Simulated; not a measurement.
# The vacancy V_Y in YF3 (Pnma) at charge −1, part 2 of 3

One charge state (−1) of a vacancy in YF3 (Pnma), run in a cell of 64 host atoms with 1 Y taken out.

Plane-wave PAW DFT, PBEsol and r2SCAN; relaxation and single points of a defect supercell at fixed charge in a uniform background.

So far: The structure; Relaxing the atoms, PBEsol.

## Step 2: Relaxing the atoms, PBEsol (continued)

Level of this step: plane-wave PAW DFT, PBEsol; relaxation of all atoms of a defect supercell at fixed charge in a uniform background.

Relaxation path:

| step | energy less that of the first step (eV) | largest force component (eV/Å) |
| --- | --- | --- |
| 1 | 0.0000 | 1.7244 |
| 2 | -1.1223 | 0.3861 |
| 3 | -1.3227 | 0.2352 |
| 4 | -1.3141 | 0.2854 |
| 5 | -1.3513 | 0.0706 |
| 6 | -1.3538 | 0.0338 |
| 7 | -1.3454 | 0.1193 |
| 8 | -1.3553 | 0.0121 |

Relaxation steps 4, 7 were tried and not accepted.

The atoms that moved most (Å, from the sites as typed, ahead of the random displacement, the mean shift of all atoms taken out):

| atom | dx | dy | dz | length |
| --- | --- | --- | --- | --- |
| F22 | 0.166 | -0.003 | -0.235 | 0.288 |
| F48 | -0.284 | -0.004 | -0.044 | 0.288 |
| F57 | 0.174 | -0.102 | -0.038 | 0.205 |
| F53 | 0.041 | -0.021 | 0.189 | 0.195 |
| F41 | 0.167 | 0.092 | -0.013 | 0.191 |
| Y38 | 0.087 | 0.002 | 0.115 | 0.144 |
| F17 | 0.079 | -0.003 | 0.106 | 0.132 |
| F61 | -0.010 | 0.090 | 0.040 | 0.099 |

The largest force component ends at 0.0121 eV/Å, within the tolerance of 0.02 eV/Å. The energy fell by 1.36 eV, counted from the randomly displaced start.

The atoms nearest to the centre after the run:

| atom | distance (Å) |
| --- | --- |
| F44 | 2.301 |
| F61 | 2.317 |
| F63 | 2.353 |
| F46 | 2.362 |
| F53 | 2.471 |
| F41 | 2.474 |
| F57 | 2.486 |
| F48 | 2.551 |

## Step 3: Single point on the relaxed structure

Defect states can disperse in a cell of this size, so the energy is taken again at a 2×2×2 shifted mesh, on the relaxed structure. This run also reports how far each state near the gap is spread, and the spin density at the nuclei.

The sampling is now a 2×2×2 shifted mesh.

Contents of qm1_M2.point/input.yaml:

```yaml
crystal:
  checkpoint: "../qm1_M2.relax.run"
  host: checkpoint
total_charge: -1
basis:
  ecutwfc: 420
  xc_grid: 2
hamiltonian:
  xc: pbesol
kpoints:
  mp_grid: { grid: [2, 2, 2], shift: [0.5, 0.5, 0.5] }
magnetization:
  spin_polarized: true
  initial_magnetization: 2
  spin_locking: { lock_magnetization: hard }
scf:
  occupations: { method: fermi_dirac, width: 0.01 }
  max_iter: 100
output:
  forces: true
  eigenvalues: true
  charged_corrections:
    epsilon: [2.82, 2.74, 2.68]
    static_epsilon: [10.04, 9.91, 15.72]
    defect_position: [0.559549, 0.690451, 0.719327]
  eigenstates: { localisation: true }
  populations: true
  efg: {}
  band_densities: [{ bands: [v1, v1] }, { bands: [c1, c1] }]
  write_density: true
  write_potential: true
  volumetric_format: npy
checkpoint:
  read: "../qm1_M2.relax.run"
  write: "../qm1_M2.point.run"
  compress: false
  write_wavefunctions: false
  write_every: 100000
```

Command:

```bash
$ dft run input.yaml --threads 8 --pin off --max-ram 14131MiB --backend cpu --events-out ev --progress --plain --runs-dir out
```

Numbers of over 12 decimals in the logs are rounded to 6 here.

The log of the run:

```text
[...]
crystal.checkpoint: the structure is that of <dir>, a `relax` run, at its step 8: its result, under pbesol at a charge of -1 e; 63 atoms read, 0 with a starting moment; crystal.structure_sha256 for this input is
Y: output.efg is read without spin–orbit coupling, which moves field gradients at and beside such atoms by some per cent and up to a factor of two; PAW files take it under magnetization.noncollinear and magnetization.spin_orbit
[...]
Crystal: 63 atoms, lattice volume = 756.720 Å³
Basis set: ecut = 420 eV, 14795 PW (Γ), exchange–correlation on 128×128×120 points (8 copies of the dense FFT grid, shifted against one another)
Bands: 315, of which v1, the nominal top of the filled ones, is band 251 counted from 1 (250 counted from 0)
Symmetry: 1 space group operations
[...]
k-points: 4 of 8 (time reversal used)
[...]
Stability of the state it starts from, as read at its close in the collinear treatment: not read negative (Ritz values of 1 − χ₀K, real part plus size of imaginary part, from 1.0 to 1.1, by its mixing steps under no symmetry); [...]
Starting moments: Σ|m| = 2 μB on 63 of 63 sites; this step starts from the density that it was given
[...]
iter 1 solved again at ethr=1.69e-5 eV; its pass at ethr=3.10e-3 eV (dr2=8.48e-2 eV) is discarded
SCF iter   1: F=—  HF=-95454.279513 eV  |F-HF|=—  |Δ(HF+E_count)|=         —  Δρ=3.70e-3 (↑1.23e-5 ↓3.70e-3)  dr2=8.51e-2  dr2_m=2.38e-2  M=2.000 μB ∫|m|=2.164 μB  β_m=0.30  ethr=1.69e-5  ⟨swp⟩=4.0  Hψ=14267  notcnv=0
[...]
spin=Collinear: Kerker preconditioning applied to the charge; magnetization (m = ρ↑ − ρ↓) channel mixes plain (no charge-response kernel on spin).
SCF iter   2: F=—  HF=-95454.286527 eV  |F-HF|=—  |Δ(HF+E_count)|=   7.01e-3  Δρ=6.50e-3 (↑4.57e-4 ↓6.50e-3)  dr2=3.25e-1  dr2_m=6.78e-2  M=2.000 μB ∫|m|=2.169 μB  β_m=0.15  ethr=1.69e-5  ⟨swp⟩=2.0  Hψ=3196  notcnv=0  recentre
[...]
SCF iter  32: F=-95454.278353 eV  HF=-95454.278353 eV  |F-HF|=1.05e-8  |Δ(HF+E_count)|=   2.94e-9  Δρ=8.61e-7 (↑2.19e-7 ↓8.61e-7)  dr2=1.32e-8  dr2_m=1.32e-9  M=2.000 μB ∫|m|=2.161 μB  ethr=6.52e-12  ⟨swp⟩=6.9  Hψ=11947  notcnv=0
SCF 1 converged in 32 iterations: F = -95454.278353 eV  dr2 = 1.32e-8
[...]
SCF converged after 32 iterations
[...]
Magnetization: 2.0000 μB (252.0000 up, 250.0000 down)
Absolute magnetization: 2.1616 μB (∫|ρ↑−ρ↓|, with the PAW one-centre terms)
[...]
Per-site moments (μB) at R_I (Å): [(-0.0014989, 0.918782), (-0.00145805, 0.915958), (-0.000113536, 0.934780), [... 60 left out ...]
Free energy (F): -95454.278353 eV
[...]
Internal energy: -95454.264172 eV  (E = F + TS)
E sigma→0 (E₀):  -95454.271262 eV
Entropy (-TS):   -0.014181 eV (-0.225 meV/atom)
Fermi energy:    5.064719 (↑ 8.887317, ↓ 5.064719) eV
[...]
--- Forces (eV/Å), atoms counted from 1 ---
  atom   1  Y     -0.00316866     0.01094139     0.00896773
  atom   2  Y      0.02251752     0.01784744    -0.02348593
  [... 19 atoms left out ...]
  atom  22  F      0.00101283     0.00467315     0.00005272
  [... 15 atoms left out ...]
  atom  38  Y      0.01583347    -0.01690740    -0.00966025
  [... 2 atoms left out ...]
  atom  41  F      0.00232731    -0.00367829    -0.00283746
  [... 2 atoms left out ...]
  atom  44  F     -0.02538996    -0.00872824    -0.01565304
  [... 1 atom left out ...]
  atom  46  F      0.01560491     0.02886845     0.01146732
  [... 1 atom left out ...]
  atom  48  F     -0.00355603     0.00525543     0.00914186
  [... 4 atoms left out ...]
  atom  53  F     -0.01163463     0.03588892    -0.00623100
  [... 3 atoms left out ...]
  atom  57  F     -0.00468252    -0.01274454     0.01150768
  [... 3 atoms left out ...]
  atom  61  F     -0.00227494    -0.00558084     0.00889024
  [... 1 atom left out ...]
  atom  63  F      0.00634056     0.02830508    -0.02155527
  max |Σ_I F_I| component: 6.35e-5 eV/Å
--- PAW observables at the nuclei: V_zz in 10²¹ V/m², potentials from the cell's mean, atoms counted from 1 ---
  [... 42 lines on atoms farther from the defect left out ...]
  atom  22  F  V_zz =    +4.205572   η = 0.7255   by run symmetry: allowed
            electrostatic potential = -739.667144 V   contact ρ = 3109.666164 e/Å³   contact ρ_s (e/Å³): all electrons +0.016675, valence +0.154891
  [... 30 lines on atoms farther from the defect left out ...]
  atom  38  Y  V_zz =    -3.090901   η = 0.3331   by run symmetry: allowed
[...]
atom  41  F  V_zz =    +3.650150   η = 0.7029   by run symmetry: allowed
[...]
atom  44  F  V_zz =    +8.189852   η = 0.6576   by run symmetry: allowed
[...]
atom  46  F  V_zz =    +5.395356   η = 0.8687   by run symmetry: allowed
[...]
atom  48  F  V_zz =    -5.358201   η = 0.4689   by run symmetry: allowed
[...]
atom  53  F  V_zz =    +3.726389   η = 0.8457   by run symmetry: allowed
[...]
atom  57  F  V_zz =    +3.776312   η = 0.8507   by run symmetry: allowed
[...]
atom  61  F  V_zz =    +7.106936   η = 0.7561   by run symmetry: allowed
[...]
atom  63  F  V_zz =    +5.266381   η = 0.7646   by run symmetry: allowed
[...]
F Makov-Payne    = n/a  (the rows are of the electrons' constant alone; dft place-levels tells what screens the charge)
[...]
--- Band table (eV; the first three rows and the last of 8) ---
[...]
[... further k-points left out ...]
--- Löwdin populations: 63 sites ---
  site symbol       q [e]    m [muB]
     0      Y      9.6512    -0.0066
     1      Y      9.6524    -0.0065
  [... 19 atoms left out ...]
    21      F      7.3922     0.0824
  [... 15 atoms left out ...]
    37      Y      9.6474    -0.0112
  [... 2 atoms left out ...]
    40      F      7.3716     0.1232
  [... 2 atoms left out ...]
    43      F      7.3240     0.2352
  [... 1 atom left out ...]
    45      F      7.3482     0.1692
  [... 1 atom left out ...]
    47      F      7.3803     0.1117
  [... 4 atoms left out ...]
    52      F      7.3588     0.1987
  [... 3 atoms left out ...]
    56      F      7.3710     0.1197
  [... 3 atoms left out ...]
    60      F      7.3314     0.2172
  [... 1 atom left out ...]
    62      F      7.3471     0.1755
  spilling = 0.002674 (of n_electrons = 502.000000)
--- Band densities, each state counted as filled ---
  window                                       electrons  max residual (eV)  cut levels
  bands: [v1, v1]                    1.000000 + 1.000000             2.6e-8           0
  bands: [c1, c1]                    1.000000 + 1.000000             3.5e-7           0
```

It took 3.2 min on 8 threads of Arm Neoverse V1, shared host; peak memory 7.8 GiB; 25 min of CPU time.

In the SCF lines HF is the Harris–Foulkes energy and dr2 the Hartree energy of the density residual, in eV; the loop may stop once dr2 is under the threshold and the program's other checks hold. Hψ counts applications of the Hamiltonian.

Under PBEsol at a 2×2×2 shifted mesh the largest force component on this structure is 0.04 eV/Å.

From eigenstates.tsv, first k-point; energies on the run's zero. The participation number counts the atoms that a state is spread over, of 63; bands count from 0.

| spin | band | energy (eV) | occupation | participation | largest share on | share |
| --- | --- | --- | --- | --- | --- | --- |
| down | 244 | 4.900 | 1.00 | 20.0 | F48 | 0.12 |
| down | 245 | 4.911 | 1.00 | 19.7 | F48 | 0.13 |
| down | 246 | 4.981 | 1.00 | 15.2 | F63 | 0.14 |
| down | 247 | 5.019 | 0.99 | 13.5 | F41 | 0.16 |
| down | 248 | 5.028 | 0.97 | 12.6 | F57 | 0.18 |
| down | 249 | 5.047 | 0.86 | 17.1 | F44 | 0.10 |
| down | 250 | 5.079 | 0.20 | 14.7 | F41 | 0.12 |
| down | 251 | 5.109 | 0.01 | 11.7 | F61 | 0.16 |
| down | 252 | 12.908 | 0.00 | 22.6 | Y3 | 0.11 |
| down | 253 | 12.956 | 0.00 | 14.7 | Y3 | 0.20 |
| down | 254 | 12.993 | 0.00 | 21.8 | Y2 | 0.11 |
| up | 246 | 4.788 | 1.00 | 24.6 | F48 | 0.11 |
| up | 247 | 4.802 | 1.00 | 28.0 | F27 | 0.08 |
| up | 248 | 4.821 | 1.00 | 18.1 | F21 | 0.14 |
| up | 249 | 4.854 | 1.00 | 15.9 | F41 | 0.16 |
| up | 250 | 4.866 | 1.00 | 15.2 | F41 | 0.18 |
| up | 251 | 4.885 | 1.00 | 13.3 | F22 | 0.16 |
| up | 252 | 12.905 | 0.00 | 22.7 | Y3 | 0.11 |
| up | 253 | 12.954 | 0.00 | 14.9 | Y3 | 0.20 |
| up | 254 | 12.991 | 0.00 | 21.8 | Y2 | 0.11 |
| up | 255 | 13.044 | 0.00 | 26.3 | Y37 | 0.09 |
| up | 256 | 13.119 | 0.00 | 22.0 | Y6 | 0.13 |

Löwdin populations of the atoms near the centre, and their excess over far atoms of the same element, which can also hold differences between inequivalent host sites (the log counts sites from 0):

| atom | distance from the centre (Å) | electrons | excess |
| --- | --- | --- | --- |
| F44 | 2.30 | 7.324 | -0.104 |
| F61 | 2.32 | 7.331 | -0.096 |
| F63 | 2.35 | 7.347 | -0.081 |
| F46 | 2.36 | 7.348 | -0.080 |
| F53 | 2.47 | 7.359 | -0.069 |
| F41 | 2.47 | 7.372 | -0.056 |
| F57 | 2.49 | 7.371 | -0.057 |
| F48 | 2.55 | 7.380 | -0.048 |

The largest moments in the atoms' spheres: F44 0.23, F61 0.21, F53 0.19, F63 0.17, F46 0.16, F41 0.12 μB.

Isotropic hyperfine couplings from the contact spin densities (Fermi contact term with core polarisation, no dipolar part), the largest:

| atom | isotope | distance from the centre (Å) | contact spin density (e/Å³) | A (MHz) |
| --- | --- | --- | --- | --- |
| F44 | 19F | 2.30 | 0.0776 | 24.2 |
| F61 | 19F | 2.32 | 0.0685 | 21.4 |
| F46 | 19F | 2.36 | 0.0463 | 14.4 |
| F63 | 19F | 2.35 | 0.0392 | 12.2 |
| F53 | 19F | 2.47 | 0.0325 | 10.1 |
| F41 | 19F | 2.47 | 0.0267 | 8.3 |
| F26 | 19F | 4.70 | 0.0252 | 7.9 |
| F57 | 19F | 2.49 | 0.0242 | 7.6 |
| F48 | 19F | 2.55 | 0.0210 | 6.5 |
| F22 | 19F | 2.79 | 0.0167 | 5.2 |

Spin density in the ab plane at fractional z = 0.719, through the centre, with atoms of Y and F within 0.45 Å of it.

Ten even steps from '_' (0.00 e/Å³) to '@' (0.19 e/Å³), each cell a mean:
```
____________________________________________________
____________________________________________________
____________________________________..______________
____________________________________________________
____________________________________________________
____________________________________________________
____________________________________________________
______....______________________________....________
____--::..______________________________==@@==______
____....________________________________::**--______
__________________....______________________________
____________________________________________________
______________________________..++::________________
______________________________..@@==________________
________________________________--::________________
____________________________________________________
____________________________________________________
____________________________________________________
____________________________________________________
________________________________::..________________
______________________________..--..________________
______________________________....__________________
____________________________________________________
____________________________________________________
```
Columns run along a (9.3 Å), rows up along b (9.3 Å). Atoms in or near the plane, at fractional coordinates: Y at (0.06, 0.19), F at (0.30, 0.14), F at (0.82, 0.63), F at (0.11, 0.64), F at (0.61, 0.14), F at (0.11, 0.95), F at (0.62, 0.43).

Valence density in the ab plane at fractional z = 0.719, through the centre, with atoms of Y and F within 0.45 Å of it. It is the smooth field of the valence electrons, not physical close to the nuclei.

Ten steps, logarithmic in the rise over the least value, from '_' (0 e/Å³) to '@' (10 e/Å³), each cell a mean:
```
--**%%%%**--....::--::..__________......__....::....
--++%%%%**--..::==++==::..______..::::::......::::::
----++++==::..::++**++--..____....------::..--==++==
==::::::......::--++==--..______..::----::::==******
++::....______....::::..__________..::::..::==**##**
==::::....________....________________....::--++**++
----====--..__________________________..--==----==--
::++%%%%**--..______________________..--**##**==::..
::**@@@@%%==..__........____________..==##@@%%++::..
::==##%%**--....::----::____________..--**%%##==::..
..::====--::....::--==::..____..........--====::..__
____........__..::----::....::--==--......::....____
________......__..::::....::==####**--............__
____....::::::......::::::::++%%@@##==....::::--::..
......::--==--::..::==++++--==**##**--....::======::
......::--==--::::==**##**++----==--::....::==++==::
------::::::::..::==**##**++--......______..------::
++****==::..::::::--++**++==::::....________..::::--
######**--::--====------------====--..______....::++
######**==--++##%%++--....::++%%%%**--..____....::++
**####**----**%%@@**--....--**@@@@##==..__....::::--
--====--::::==**##++::..__::==##%%**--....::----::::
::::----::..::----::..____..::--==--::....::--==--::
::==****==::..........________........____..----::..
```
Columns run along a (9.3 Å), rows up along b (9.3 Å). Atoms in or near the plane, at fractional coordinates: Y at (0.06, 0.19), F at (0.30, 0.14), F at (0.82, 0.63), F at (0.11, 0.64), F at (0.61, 0.14), F at (0.11, 0.95), F at (0.62, 0.43).

[end of part 2 of 3]

[Logs are printed without paths, hosts, clocks, repeated set-up lines and the standing remarks that a program may print on its own settings, such as how far it seeks lower states.]

[Hosts, paths, dates, database ids (printed as entryN), source tags and the programs' standing remarks are cut or masked in the printed files.]

[A defect's name tells the site on which it was built; relaxed atoms can leave that site.]

[For some hosts the program warned that the k-mesh of the response run may be too coarse for force constants and the static dielectric constant; such warnings are not shown here.]
